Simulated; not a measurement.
## KBr (Fm-3m): thermal expansion from first principles

Aim: the lattice, expansion, heat capacity and bulk modulus of KBr as it warms.

Experimental results on record:
- volume expansion coefficient 116.1 1e-6/K and heat capacity C_P per formula unit 52.3 J/mol/K near room temperature (given in “High-Throughput Prediction of Finite-Temperature Properties using the Quasi-Harmonic Approximation”, 2016, arXiv:1603.06924)
- volume expansion coefficient 117.6 1e-6/K near room temperature (given in “Descriptors for thermal expansion in solids”, 2017, arXiv:1701.03966)

Method: DFT LDA, scalar-relativistic, plane waves, PAW.

### 1. Starting point

It takes space group Fm-3m (No. 225, cubic). The conventional cell has a = 6.600 Å, b = 6.600 Å, c = 6.600 Å, α = 90.00°, β = 90.00°, γ = 90.00°. K has 6 Br at 3.30 Å nearest. Nearest to Br lie 6 K at 3.30 Å. Farther neighbours and most contacts between anions are not listed.

### 2. Probe on a coarse mesh

Before spending time, one coarse run tells the gap and the pressure of the starting cell.

input.yaml

```yaml
crystal:
  lattice:
    - [0.0, 3.3, 3.3]
    - [3.3, 0.0, 3.3]
    - [3.3, 3.3, 0.0]
  atoms:
    - { symbol: K, position: [0.0, 0.0, 0.0] }
    - { symbol: Br, position: [0.5, 0.5, 0.5] }
kpoints:
  mp_grid: { grid: [6, 6, 6] }
hamiltonian:
  xc: lda
scf:
  occupations: { method: gaussian, width: 0.1 }
output:
  forces: true
  stress: true
  eigenvalues: true
```

Launch:

```sh
dft run input.yaml --threads 4 --pin off --max-ram 16384MiB --backend cpu --events-out ev --progress --plain --runs-dir out
```

Numbers of over 12 decimals in the logs are rounded to 6 here.

Output:

```text
Engine: dft, x86_64-unknown-linux-gnu
Pseudopotentials: kind: paw
Pseudopotential: K, paw, valence charge 9, recommended cutoff 420 eV (normal), K.paw
Pseudopotential: Br, paw, valence charge 7, recommended cutoff 420 eV (normal), Br.paw
Functional definition: SPW92
  exchange = slater_x
  correlation = pw_c
Crystal: 2 atoms, lattice volume = 71.874 Å³
Basis set: ecut = 420 eV, 1411 PW (Γ)
Bands: 12, of which v1, the nominal top of the filled ones, is band 8 counted from 1 (7 counted from 0)
Symmetry: 48 space group operations
Space group: Fm-3m (ITA 225), of the structure as read, at distance tolerance 4.2e-5 Å
k-points: 16 of 216
Non-local potential: K, projectors of the file, l = 0: 3, l = 1: 2, l = 2: 2
Non-local potential: Br, projectors of the file, l = 0: 2, l = 1: 2, l = 2: 2
PAW form: soft (Blöchl's): semilocal exchange-correlation on the pseudo side does not see the compensation charge
PAW frozen core: K, regenerated for the run's functional, and the local potential with it (the file was generated under x = pbe(κ = 0.804, μ = 0.219515), c = pbe(β = 0.066725))
PAW frozen core: Br, regenerated for the run's functional, and the local potential with it (the file was generated under x = pbe(κ = 0.804, μ = 0.219515), c = pbe(β = 0.066725))
PAW one-centre angular grid: K, 110 points (default); XC on 64 Gauss nodes
PAW one-centre angular grid: Br, 110 points (default); XC on 64 Gauss nodes
Initial density: superposition of atomic densities (neutral atoms: chi_scale 0, normalization atom), corrected by the library's trained network
Initial wavefunctions: pseudopotential atomic-orbital guess
Functional: x = slater, c = lda
SCF iter   1: F=—  HF=-4193.600113 eV  |F-HF|=—  |Δ(HF+E_count)|=         —  Δρ=4.66e-3  dr2=9.52e-3  ethr=1.77e-3  ⟨swp⟩=6.1  Hψ=1232  notcnv=0
preconditioner: auto → none  [insulator: Δε(μ)=3.992 eV  Ē_g=14.429 eV  σ=0.100 eV  W_gap=1.00  n_scr=14 (ndim 8)  ℏωp=16.4 eV  f_vac=0.056  D(μ)=0.00/eV (n_scr^D=0)  ε∞_Penn≈2.3]
SCF iter   2: F=—  HF=-4193.597279 eV  |F-HF|=—  |Δ(HF+E_count)|=   2.83e-3  Δρ=2.27e-3  dr2=1.78e-3  ethr=5.95e-5  ⟨swp⟩=1.9  Hψ=379  notcnv=0
SCF iter   3: F=—  HF=-4193.596834 eV  |F-HF|=—  |Δ(HF+E_count)|=   4.45e-4  Δρ=1.62e-4  dr2=1.24e-5  ethr=1.11e-5  ⟨swp⟩=1.0  Hψ=192  notcnv=0
SCF iter   4: F=—  HF=-4193.596835 eV  |F-HF|=—  |Δ(HF+E_count)|=   9.54e-7  Δρ=2.99e-5  dr2=4.67e-7  ethr=7.77e-8  ⟨swp⟩=2.0  Hψ=320  notcnv=0
iter 5 did not close the SCF: its close was put off for the readings that it lacked (scf_convergence_deferred on its scf_iter line)
SCF iter   5: F=-4193.596834 eV  HF=-4193.596834 eV  |F-HF|=1.13e-8  |Δ(HF+E_count)|=   1.77e-7  Δρ=1.44e-5  dr2=3.96e-8  ethr=2.92e-9  ⟨swp⟩=2.0  Hψ=292  notcnv=0
SCF iter   6: F=-4193.596834 eV  HF=-4193.596834 eV  |F-HF|=6.26e-9  |Δ(HF+E_count)|=   2.68e-9  Δρ=3.21e-6  dr2=8.43e-9  ethr=2.48e-10  ⟨swp⟩=3.6  Hψ=857  notcnv=0
SCF 1 converged in 6 iterations: F = -4193.596834 eV  dr2 = 8.43e-9
  greatest PAW one-centre occupation: 0.985 electrons in one spin orbital (limit 2), on the K atom at site 0 (counted from 0), in its partial waves of l = 0
SCF converged after 6 iterations
Free energy (F): -4193.596834 eV
Harris-Foulkes:  -4193.596834 eV  (|F-HF|=6.26e-9)
Internal energy: -4193.596834 eV  (E = F + TS)
E sigma→0 (E₀):  -4193.596834 eV
Fermi energy:    2.803775 eV
--- Per-component energies (eV) ---
  E_band       = -136.998589
  E_kinetic    = 387.767639
  E_local      = -841.624504  (includes V_loc(G=0)·N_el)
  E_nonlocal   = 87.034363
  E_hartree    = 270.620785
  E_xc         = -394.594866
  E_vxc        = -268.879608  (∫ρ·V_xc dr)
  E_paw        = -2903.278413  (= ΣΔE_a)
  E_vpaw       = -42.539570  (= ΣTr[D̂ρ^β])
  E_aug_tail   = -0.000004  (compensation charges beyond the density's cutoff)
  E_ewald      = -799.985846
  E_core_change = 0.464011  (= ΣΔE_core)
  E_smearing   = -0.000000  (= −TS)
  E_closure    = -0.000000  (closes the sum)
  Σ components = -4193.596834   (vs F -4193.596834, Δ=0.00e0)
--- Forces (eV/Å), atoms counted from 1 ---
  atom   1  K     -0.00000000     0.00000000     0.00000000
  atom   2  Br     0.00000000     0.00000000    -0.00000000
  max |Σ_I F_I| component: 9.37e-31 eV/Å
--- Stress (GPa, compression-positive) ---
       -1.644176      -0.000000       0.000000
        0.000000      -1.644176      -0.000000
        0.000000      -0.000000      -1.644176
  P = ⅓ Tr σ = -1.6442 GPa (-16.442 kbar)
--- Band table (eV; the first three rows and the last of 16) ---
  k-point 0: bands = [... 4 lower, -10.3458, 0.7872, 0.7872, 0.7872, 4.8176, 8.1438, 8.1438, 8.1438]
  k-point 1: bands = [... 4 lower, -10.2866, 0.3909, 0.6935, 0.6935, 5.4988, 7.9821, 8.4701, 8.4701]
  k-point 2: bands = [... 4 lower, -10.1768, -0.2120, 0.5184, 0.5184, 6.6294, 8.2109, 9.3400, 9.3400]
  k-point 15: bands = [... 4 lower, -10.2924, 0.0441, 0.2848, 0.3161, 7.0919, 8.3912, 8.7809, 9.7667]
```

Elapsed: 1.6 s, on 4 threads of Intel Xeon Platinum 8375C at 2.90GHz (Ice Lake), shared host; peak memory 0.35 GiB.

In the SCF lines HF is the Harris–Foulkes energy and dr2 the Hartree energy of the density residual, in eV; the loop may stop once dr2 is under the threshold and the program's other checks hold. Hψ counts applications of the Hamiltonian.

Numbers from this step:

```
pressure          : -1.644 GPa
gap on the k-mesh : 4.030 eV
volume per atom   : 35.94 Å³
```

The start is under -1.6 GPa at this level and looks like an insulator or semiconductor on this mesh.

### 3. Relaxation

Phonons are second derivatives about a minimum, so cell and atoms are relaxed first, inside the symmetry of the start.

input.yaml, the sections that differ from step 2:

```yaml
scf:
  occupations: { method: gaussian, width: 0.02 }
relax:
  adjacent_minimum: "off"
  f_tol: 0.005
  max_steps: 80
  cell: { stress_tol: 0.05 }
# crystal, kpoints, hamiltonian, output: as in step 2
```

Output:

```text
[...]
Crystal: 2 atoms, lattice volume = 71.874 Å³
Basis set: ecut = 420 eV, 1411 PW (Γ)
Bands: 12, of which v1, the nominal top of the filled ones, is band 8 counted from 1 (7 counted from 0)
Symmetry: 48 space group operations
[...]
k-points: 16 of 216
[...]
SCF iter   1: F=—  HF=-4193.600107 eV  |F-HF|=—  |Δ(HF+E_count)|=         —  Δρ=4.66e-3  dr2=9.51e-3  ethr=1.77e-3  ⟨swp⟩=6.8  Hψ=1335  notcnv=0
[...]
SCF iter   6: F=-4193.596834 eV  HF=-4193.596834 eV  |F-HF|=6.55e-9  |Δ(HF+E_count)|=   2.77e-9  Δρ=3.18e-6  dr2=8.74e-9  ethr=2.44e-10  ⟨swp⟩=2.9  Hψ=666  notcnv=0
SCF 1 converged in 6 iterations: F = -4193.596834 eV  dr2 = 8.74e-9
[...]
relax step   1: F+E_penalty+E_count = -4193.59683445 eV  Δ(F+E_penalty+E_count) = +0.000e0 eV  max|allowed force component| = 5.752e-30 eV/Å  Δτ_max = 0.0000 Å  P = -1.644 GPa  Ω = 71.874 Å³  (6 SCF iters, dr2 threshold 1.00e-7 eV, accepted)
Crystal: 2 atoms, lattice volume = 68.326 Å³
Basis set: ecut = 420 eV, 1363 PW (Γ)
[...]
iter 1 solved again at ethr=9.46e-6 eV; its pass at ethr=3.10e-3 eV (dr2=1.51e-3 eV) is discarded
[...]
SCF iter   5: F=-4193.626539 eV  HF=-4193.626539 eV  |F-HF|=6.74e-9  |Δ(HF+E_count)|=   2.45e-8  Δρ=6.11e-6  dr2=1.44e-8  ethr=1.25e-9  ⟨swp⟩=6.2  Hψ=951  notcnv=0
SCF 2 converged in 5 iterations: F = -4193.626539 eV  dr2 = 1.44e-8
relax step   2: F+E_penalty+E_count = -4193.62653931 eV  Δ(F+E_penalty+E_count) = -2.970e-2 eV  max|allowed force component| = 4.257e-30 eV/Å  Δτ_max = 0.0000 Å  P = -0.972 GPa  Ω = 68.326 Å³  energy of the carried Pulay correction = +3.248e-4 eV  (5 SCF iters, dr2 threshold 2.00e-7 eV, accepted)
Crystal: 2 atoms, lattice volume = 63.781 Å³
Basis set: ecut = 420 eV, 1243 PW (Γ)
[...]
SCF iter   5: F=-4193.637892 eV  HF=-4193.637892 eV  |F-HF|=8.96e-9  |Δ(HF+E_count)|=   8.03e-8  Δρ=7.81e-6  dr2=2.01e-8  ethr=1.25e-9  ⟨swp⟩=6.5  Hψ=982  notcnv=0
SCF 3 converged in 5 iterations: F = -4193.637892 eV  dr2 = 2.01e-8
relax step   3: F+E_penalty+E_count = -4193.63789241 eV  Δ(F+E_penalty+E_count) = -1.135e-2 eV  max|allowed force component| = 5.884e-30 eV/Å  Δτ_max = 0.0000 Å  P = +0.291 GPa  Ω = 63.781 Å³  energy of the carried Pulay correction = +7.657e-4 eV  (5 SCF iters, dr2 threshold 2.00e-7 eV, accepted)
[...]
relax step   4: F+E_penalty+E_count = -4193.63858129 eV  Δ(F+E_penalty+E_count) = -6.889e-4 eV  max|allowed force component| = 4.010e-30 eV/Å  Δτ_max = 0.0000 Å  P = -0.032 GPa  Ω = 64.775 Å³  energy of the carried Pulay correction = +6.668e-4 eV  (4 SCF iters, dr2 threshold 2.00e-7 eV, accepted)
[...]
SCF iter   6: F=-4193.637932 eV  HF=-4193.637932 eV  |F-HF|=9.09e-13  |Δ(HF+E_count)|=  9.09e-12  Δρ=4.78e-8  dr2=4.57e-13  ethr=1.00e-12  ⟨swp⟩=5.8  Hψ=767  notcnv=0
SCF 5 converged in 6 iterations: F = -4193.637932 eV  dr2 = 4.57e-13
relax step   5: F+E_penalty+E_count = -4193.63793232 eV  Δ(F+E_penalty+E_count) = +6.490e-4 eV  max|allowed force component| = 9.318e-30 eV/Å  Δτ_max = 0.0000 Å  P = -0.033 GPa  Ω = 64.775 Å³  stress off target by 3.34e-2 GPa  SCF on the basis re-selected at this cell (its energy is not comparable with the rows above)  (6 SCF iters)
basis re-selected at this cell: Δ(F+E_penalty+E_count) = +6.490e-4 eV, ΔP = -0.001 GPa vs the last step (what re-selecting the basis moved, of the pressure what is left beyond the Pulay correction that the steps carried, after the strain that the cell walked since its last selection, with what the two solves' SCF thresholds leave and, on support functions, any second-order correction that the steps lacked; it is no m [...]
SCF converged after 6 iterations
Free energy (F): -4193.637932 eV
[...]
Internal energy: -4193.637932 eV  (E = F + TS)
E sigma→0 (E₀):  -4193.637932 eV
Fermi energy:    3.700478 eV
[...]
--- Stress (GPa, compression-positive) ---
       -0.033350      -0.000000      -0.000000
       -0.000000      -0.033350      -0.000000
       -0.000000      -0.000000      -0.033350
  P = ⅓ Tr σ = -0.0334 GPa (-0.334 kbar)
--- Band table (eV; the first three rows and the last of 16) ---
  k-point 0: bands = [... 4 lower, -9.4063, 1.5424, 1.5424, 1.5424, 5.8585, 8.8947, 8.8947, 8.8947]
  k-point 1: bands = [... 4 lower, -9.3290, 1.0707, 1.4203, 1.4203, 6.6073, 8.7611, 9.2565, 9.2565]
  k-point 2: bands = [... 4 lower, -9.1847, 0.3593, 1.1956, 1.1956, 7.6836, 9.2220, 10.2247, 10.2247]
  k-point 15: bands = [... 4 lower, -9.3373, 0.6986, 0.9380, 1.0038, 7.8182, 9.5778, 9.7964, 10.9263]
--- Relaxed structure (4 steps of the walk, 4 accepted, 1 SCFs on fresh bases) ---
  F+E_penalty+E_count = -4193.63793232 eV   max|allowed force component| = 9.318e-30 eV/Å   (the final SCF, on the basis selected at the relaxed cell)
  cell:  # Å, volume = 64.7747 Å³
    - [0, 3.187561, 3.187561]
    - [3.187561, 0, 3.187561]
    - [3.187561, 3.187561, 0]
  atoms:
    - { symbol: K, position: [0, 0, 0] }
    - { symbol: Br, position: [0.5, 0.5, 0.5] }
```

Run time: 1.5 s. Hardware: 4 threads; peak memory 0.37 GiB.

Step by step:

| step | energy less that of the first step (eV) | largest force component (eV/Å) | pressure (GPa) | volume (Å³) |
| --- | --- | --- | --- | --- |
| 1 | 0.0000 | 0.0000 | -1.64 | 71.87 |
| 2 | -0.0297 | 0.0000 | -0.97 | 68.33 |
| 3 | -0.0411 | 0.0000 | 0.29 | 63.78 |
| 4 | -0.0417 | 0.0000 | -0.03 | 64.77 |
| 5* | -0.0411 | 0.0000 | -0.03 | 64.77 |

Relaxation steps marked * repeat the geometry before them on a plane-wave basis chosen anew for their cell, so energy and pressure can jump there.

Forces are held to the 48 operations that the run works with; a distortion that breaks them can't arise in this run.

| conventional cell, symmetrised | before | after | change |
| --- | --- | --- | --- |
| a (Å) | 6.600 | 6.375 | -3.4 % |
| b (Å) | 6.600 | 6.375 | -3.4 % |
| c (Å) | 6.600 | 6.375 | -3.4 % |
| volume (Å³/atom) | 35.94 | 32.39 | -9.9 % |

Final coordinates:

```
K Br
1.0
     0.00000    3.18756    3.18756
     3.18756    0.00000    3.18756
     3.18756    3.18756    0.00000
K Br
1 1
Direct
  0.00000 0.00000 0.00000
  0.50000 0.50000 0.50000
```

Numbers from this step:

| Property | Result |
| --- | --- |
| pressure | -0.03335 GPa |
| gap on the k-mesh | 4.316 eV |
| volume per atom | 32.39 Å³ |

The relaxation ends with a pressure of -0.03 GPa.

### 4. A second relaxation

The relaxation is run once more from where the first one ended, as the script does after a large change of volume or of the gap, with mesh and occupations reviewed.

input.yaml, the sections that differ from step 3:

```yaml
crystal:
  lattice:
    - [0.0, 3.187560777, 3.187560777]
    - [3.187560777, 0.0, 3.187560777]
    - [3.187560777, 3.187560777, 0.0]
  atoms:
    - { symbol: K, position: [0.0, 0.0, 0.0] }
    - { symbol: Br, position: [0.5, 0.5, 0.5] }
output:
  forces: true
  stress: true
  eigenvalues: true
  write_density: true
  write_potential: true
  elf: true
  volumetric_format: npy
# kpoints, hamiltonian, scf, relax: as in step 3
```

Output:

```text
[...]
Crystal: 2 atoms, lattice volume = 64.775 Å³
Basis set: ecut = 420 eV, 1243 PW (Γ)
Bands: 12, of which v1, the nominal top of the filled ones, is band 8 counted from 1 (7 counted from 0)
Symmetry: 48 space group operations
[...]
k-points: 16 of 216
[...]
SCF iter   1: F=—  HF=-4193.641366 eV  |F-HF|=—  |Δ(HF+E_count)|=         —  Δρ=4.97e-3  dr2=9.57e-3  ethr=1.77e-3  ⟨swp⟩=6.9  Hψ=1348  notcnv=0
[...]
SCF iter   6: F=-4193.637932 eV  HF=-4193.637932 eV  |F-HF|=1.52e-8  |Δ(HF+E_count)|=   9.21e-9  Δρ=4.65e-6  dr2=1.82e-8  ethr=4.84e-10  ⟨swp⟩=6.4  Hψ=1174  notcnv=0
SCF 1 converged in 6 iterations: F = -4193.637932 eV  dr2 = 1.82e-8
[...]
relax step   1: F+E_penalty+E_count = -4193.63793232 eV  Δ(F+E_penalty+E_count) = +0.000e0 eV  max|allowed force component| = 9.762e-30 eV/Å  Δτ_max = 0.0000 Å  P = -0.033 GPa  Ω = 64.775 Å³  (6 SCF iters, dr2 threshold 1.00e-7 eV, accepted)
[...]
SCF iter   1: F=—  HF=-4193.637931 eV  |F-HF|=—  |Δ(HF+E_count)|=         —  Δρ=5.07e-6  dr2=1.77e-8  ethr=6.63e-7  ⟨swp⟩=3.1  Hψ=1889  notcnv=0
eigensolver tolerance schedule: the retry pair's looser diagonalisation over-reported the residual by 5979.16 of it (diagonalisation noise at an unbounded share of the residual, at the tolerance the schedule requests for it); recorded, not acted on — ethr = c·dr2/N_el stays at c = 1.0e-1
[...]
SCF iter   2: F=—  HF=-4193.637932 eV  |F-HF|=—  |Δ(HF+E_count)|=   1.59e-6  Δρ=8.44e-7  dr2=2.74e-10  ethr=1.11e-10  ⟨swp⟩=3.1  Hψ=414  notcnv=0
[...]
SCF iter   4: F=-4193.637932 eV  HF=-4193.637932 eV  |F-HF|=9.09e-13  |Δ(HF+E_count)|=  1.09e-11  Δρ=9.35e-8  dr2=2.77e-12  ethr=1.00e-12  ⟨swp⟩=5.8  Hψ=720  notcnv=0
SCF 2 converged in 4 iterations: F = -4193.637932 eV  dr2 = 2.77e-12
relax step   2: F+E_penalty+E_count = -4193.63793232 eV  Δ(F+E_penalty+E_count) = -8.173e-9 eV  max|allowed force component| = 9.236e-30 eV/Å  Δτ_max = 0.0000 Å  P = -0.033 GPa  Ω = 64.775 Å³  stress off target by 3.34e-2 GPa  SCF on the basis re-selected at this cell (its energy is not comparable with the rows above)  (4 SCF iters)
basis re-selected at this cell: Δ(F+E_penalty+E_count) = -8.173e-9 eV, ΔP = -0.000 GPa vs the last step (what re-selecting the basis moved, of the pressure what is left beyond the Pulay correction that the steps carried, after the strain that the cell walked since its last selection, with what the two solves' SCF thresholds leave and, on support functions, any second-order correction that the steps lacked; it is no m [...]
SCF converged after 4 iterations
Free energy (F): -4193.637932 eV
[...]
Internal energy: -4193.637932 eV  (E = F + TS)
E sigma→0 (E₀):  -4193.637932 eV
Fermi energy:    3.700478 eV
[...]
--- Stress (GPa, compression-positive) ---
       -0.033351       0.000000       0.000000
        0.000000      -0.033351       0.000000
        0.000000       0.000000      -0.033351
  P = ⅓ Tr σ = -0.0334 GPa (-0.334 kbar)
--- Band table (eV; the first three rows and the last of 16) ---
  k-point 0: bands = [... 4 lower, -9.4063, 1.5424, 1.5424, 1.5424, 5.8585, 8.8947, 8.8947, 8.8947]
  k-point 1: bands = [... 4 lower, -9.3290, 1.0707, 1.4203, 1.4203, 6.6073, 8.7611, 9.2565, 9.2565]
  k-point 2: bands = [... 4 lower, -9.1847, 0.3593, 1.1956, 1.1956, 7.6836, 9.2220, 10.2247, 10.2247]
  k-point 15: bands = [... 4 lower, -9.3373, 0.6986, 0.9380, 1.0038, 7.8182, 9.5778, 9.7964, 10.9263]
--- Relaxed structure (1 steps of the walk, 1 accepted, 1 SCFs on fresh bases) ---
[...]
cell:  # Å, volume = 64.7747 Å³
    - [0.0, 3.187560777, 3.187560777]
    - [3.187560777, 0.0, 3.187560777]
    - [3.187560777, 3.187560777, 0.0]
  atoms:
    - { symbol: K, position: [0.0, 0.0, 0.0] }
    - { symbol: Br, position: [0.5, 0.5, 0.5] }
```

Elapsed: 0.69 s, on 4 threads; peak memory 0.37 GiB; 1.9 s of CPU time.

Little changed from the start: no atom moved by 0.005 Å and no cell edge by 0.1 %.

Electrostatic potential energy in the ac plane of the conventional cell at fractional y = 0.000, with atoms of K and Br within 0.2 Å of it. With pseudopotentials it is smooth inside the atoms' cores, unlike the true potential.

Ten even steps from '0' (-67 eV) to '9' (7 eV), each cell a mean:
```
247999830016999853
568999973258999975
889999998899999998
999999999999999999
999999999999999999
999999999999999999
579999987679999986
027999864357999951
005999852236999820
016999853247999830
258999975568999973
899999998889999998
999999999999999999
999999999999999999
999999999999999999
679999986579999987
357999951027999864
236999820005999852
```
Columns run along a (6.4 Å; values clipped at the 3rd and 97th percentile), rows up along c (6.4 Å), edges of the conventional cell, whose origin can differ from the input's. Atoms in or near the plane, at fractional coordinates: K at (0.00, 0.00), K at (0.50, 0.50), Br at (0.50, 0.00), Br at (0.00, 0.50).

ELF in the ac plane of the conventional cell at fractional y = 0.000, with atoms of K and Br within 0.2 Å of it. It is the smooth field of the valence electrons, not physical close to the nuclei.

Ten even steps from '0' (0.02) to '9' (0.86), each cell a mean:
```
899316982059831699
997116998799830489
752004899998620146
100001466665300001
332100011110000233
987410013320003688
999720279985005899
479830599998216995
049931798799316970
059831699899316982
799830489997116998
998620146752004899
665300001100001466
110000233332100011
320003688987410013
985005899999720279
998216995479830599
799316970049931798
```
Columns run along a (6.4 Å), rows up along c (6.4 Å), edges of the conventional cell, whose origin can differ from the input's. Atoms in or near the plane, at fractional coordinates: K at (0.00, 0.00), K at (0.50, 0.50), Br at (0.50, 0.00), Br at (0.00, 0.50).

Valence density in the ac plane of the conventional cell at fractional y = 0.000, with atoms of K and Br within 0.2 Å of it. It is the smooth field of the valence electrons, not physical close to the nuclei.

Values in e/Å³, 10 rows by 16 columns, each cell a mean:
```
3.3 2.0 0.5 0.1 0.1 0.4 0.9 0.9 0.8 1.0 0.6 0.2 0.1 0.2 1.2 2.9
0.5 0.3 0.1 0.0 0.1 0.1 0.3 0.5 0.6 0.4 0.2 0.1 0.0 0.1 0.2 0.4
0.2 0.1 0.1 0.0 0.0 0.0 0.1 0.1 0.1 0.1 0.0 0.0 0.0 0.0 0.1 0.1
0.8 0.6 0.3 0.1 0.0 0.1 0.3 0.8 1.0 0.5 0.2 0.0 0.1 0.2 0.5 0.7
0.6 1.1 0.7 0.2 0.1 0.3 1.6 3.5 3.9 2.5 0.6 0.1 0.1 0.4 1.0 0.8
0.8 1.0 0.6 0.2 0.1 0.2 1.2 2.9 3.3 2.0 0.5 0.1 0.1 0.4 0.9 0.9
0.6 0.4 0.2 0.1 0.0 0.1 0.2 0.4 0.5 0.3 0.1 0.0 0.1 0.1 0.3 0.5
0.1 0.1 0.0 0.0 0.0 0.0 0.1 0.1 0.2 0.1 0.1 0.0 0.0 0.0 0.1 0.1
1.0 0.5 0.2 0.0 0.1 0.2 0.5 0.7 0.8 0.6 0.3 0.1 0.0 0.1 0.3 0.8
3.9 2.5 0.6 0.1 0.1 0.4 1.0 0.8 0.6 1.1 0.7 0.2 0.1 0.3 1.6 3.5
```
Columns run along a (6.4 Å), rows up along c (6.4 Å), edges of the conventional cell, whose origin can differ from the input's. Atoms in or near the plane, at fractional coordinates: K at (0.00, 0.00), K at (0.50, 0.50), Br at (0.50, 0.00), Br at (0.00, 0.50).

(Part 1 of 4 ends here.)

[Logs are printed without paths, hosts, clocks, repeated set-up lines and the standing remarks that a program may print on its own settings, such as how far it seeks lower states.]

[Hosts, paths, dates, database ids (printed as entryN), source tags and the programs' standing remarks are cut or masked in the printed files.]

[A step with changed settings may run another functional than the one named; its input shows which.]
